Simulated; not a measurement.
## SiO2 (P4_2/mnm): ε∞ across the axis, mean against volume, fitted and tested on a withheld row

System: SiO2 (P4_2/mnm), 4 O and 2 Si in the cell. From the study “SiO2 (P4_2/mnm): zone-centre modes under pressure”.

Method: DFT PBE, scalar-relativistic, plane waves, PAW; PAW set soft_1. Settings shared by all rows: cutoff 420 eV. Only the zone centre was solved, so an instability at another wavevector cannot show here.

Each row is one cell with its response, relaxed at fixed volume as far as symmetry leaves anything free; energies are extrapolated to zero smearing, and E0 is that at rest; the axis is the Cartesian z axis of the cell; shape and atoms are relaxed in each cell where symmetry leaves them free.

The table, with one value held back:

```csv
volume (Å³/atom),"ε∞ across the axis, mean"
7.2394,3.2955
7.4003,3.3185
7.5612,3.3430
7.7221,3.3691
7.8829,3.3966
7.9634,3.4108
8.0438,3.4252
8.2047,3.4550
8.3656,?
8.5265,3.5159
```

Choose a law, fit it, and give the withheld ε∞ across the axis, mean (volume = 8.3656 Å³/atom).

**Law.** No simple law fixes how ε∞ follows the volume; over a few percent its logarithm is smooth, so a cubic in u = ln(V/7.9634) is fitted. In symbols, ln ε∞ = c0 + c1 u + c2 u² + c3 u³.

**Fit.** Least squares on 9 rows gives c0 = 1.22695, c1 = 0.41563, c2 = 0.487168 and c3 = -0.985581.

| volume (Å³/atom) | ln ε∞ | computed | fit | computed − fit |
| --- | --- | --- | --- | --- |
| 7.2394 | 1.1926 | 3.2955 | 3.29568 | -0.00018 |
| 7.4003 | 1.1995 | 3.3185 | 3.31839 | 0.00011 |
| 7.5612 | 1.2069 | 3.3430 | 3.34296 | 0.00004 |
| 7.7221 | 1.2146 | 3.3691 | 3.36912 | -0.00002 |
| 7.8829 | 1.2228 | 3.3966 | 3.39661 | -0.00001 |
| 7.9634 | 1.2269 | 3.4108 | 3.41081 | -0.00001 |
| 8.0438 | 1.2312 | 3.4252 | 3.42525 | -0.00005 |
| 8.2047 | 1.2398 | 3.4550 | 3.45480 | 0.00020 |
| 8.5265 | 1.2573 | 3.5159 | 3.51594 | -0.00004 |

At u = 0 the slope d ln ε∞ / d ln V is 0.416, so ε∞ rises as the cell expands.

**Prediction.** At volume = 8.3656 Å³/atom, the fit gives ln ε∞ = 1.2485, so the law predicts 3.48509. The computed value is 3.4854, 0.00031 above the prediction (under 0.1 % of it). The row lies between fitted rows, so this is an interpolation.

Wall times in the study that this comes from, which may hold more runs than are used here (PBE, SiO2, 6 atoms, cutoff 420 eV), all on 4 threads of Intel Xeon Platinum 8259CL at 2.50GHz (Skylake/Cascade Lake), shared host:

| run | k-mesh | runs | wall time |
| --- | --- | --- | --- |
| cell relaxation | 6×6×8 | 1 | 6 s |
| cell relaxation | 8×8×8 | 10 | 2.7 to 12 s each |
| DFPT phonons and Raman tensors | 8×8×8 | 1 | 2 min |
| DFPT phonons | 8×8×8 | 9 | 49 to 58 s each |

[Logs are printed without paths, hosts, clocks, repeated set-up lines and the standing remarks that a program may print on its own settings, such as how far it seeks lower states.]

[Hosts, paths, dates, database ids (printed as entryN), source tags and the programs' standing remarks are cut or masked in the printed files.]
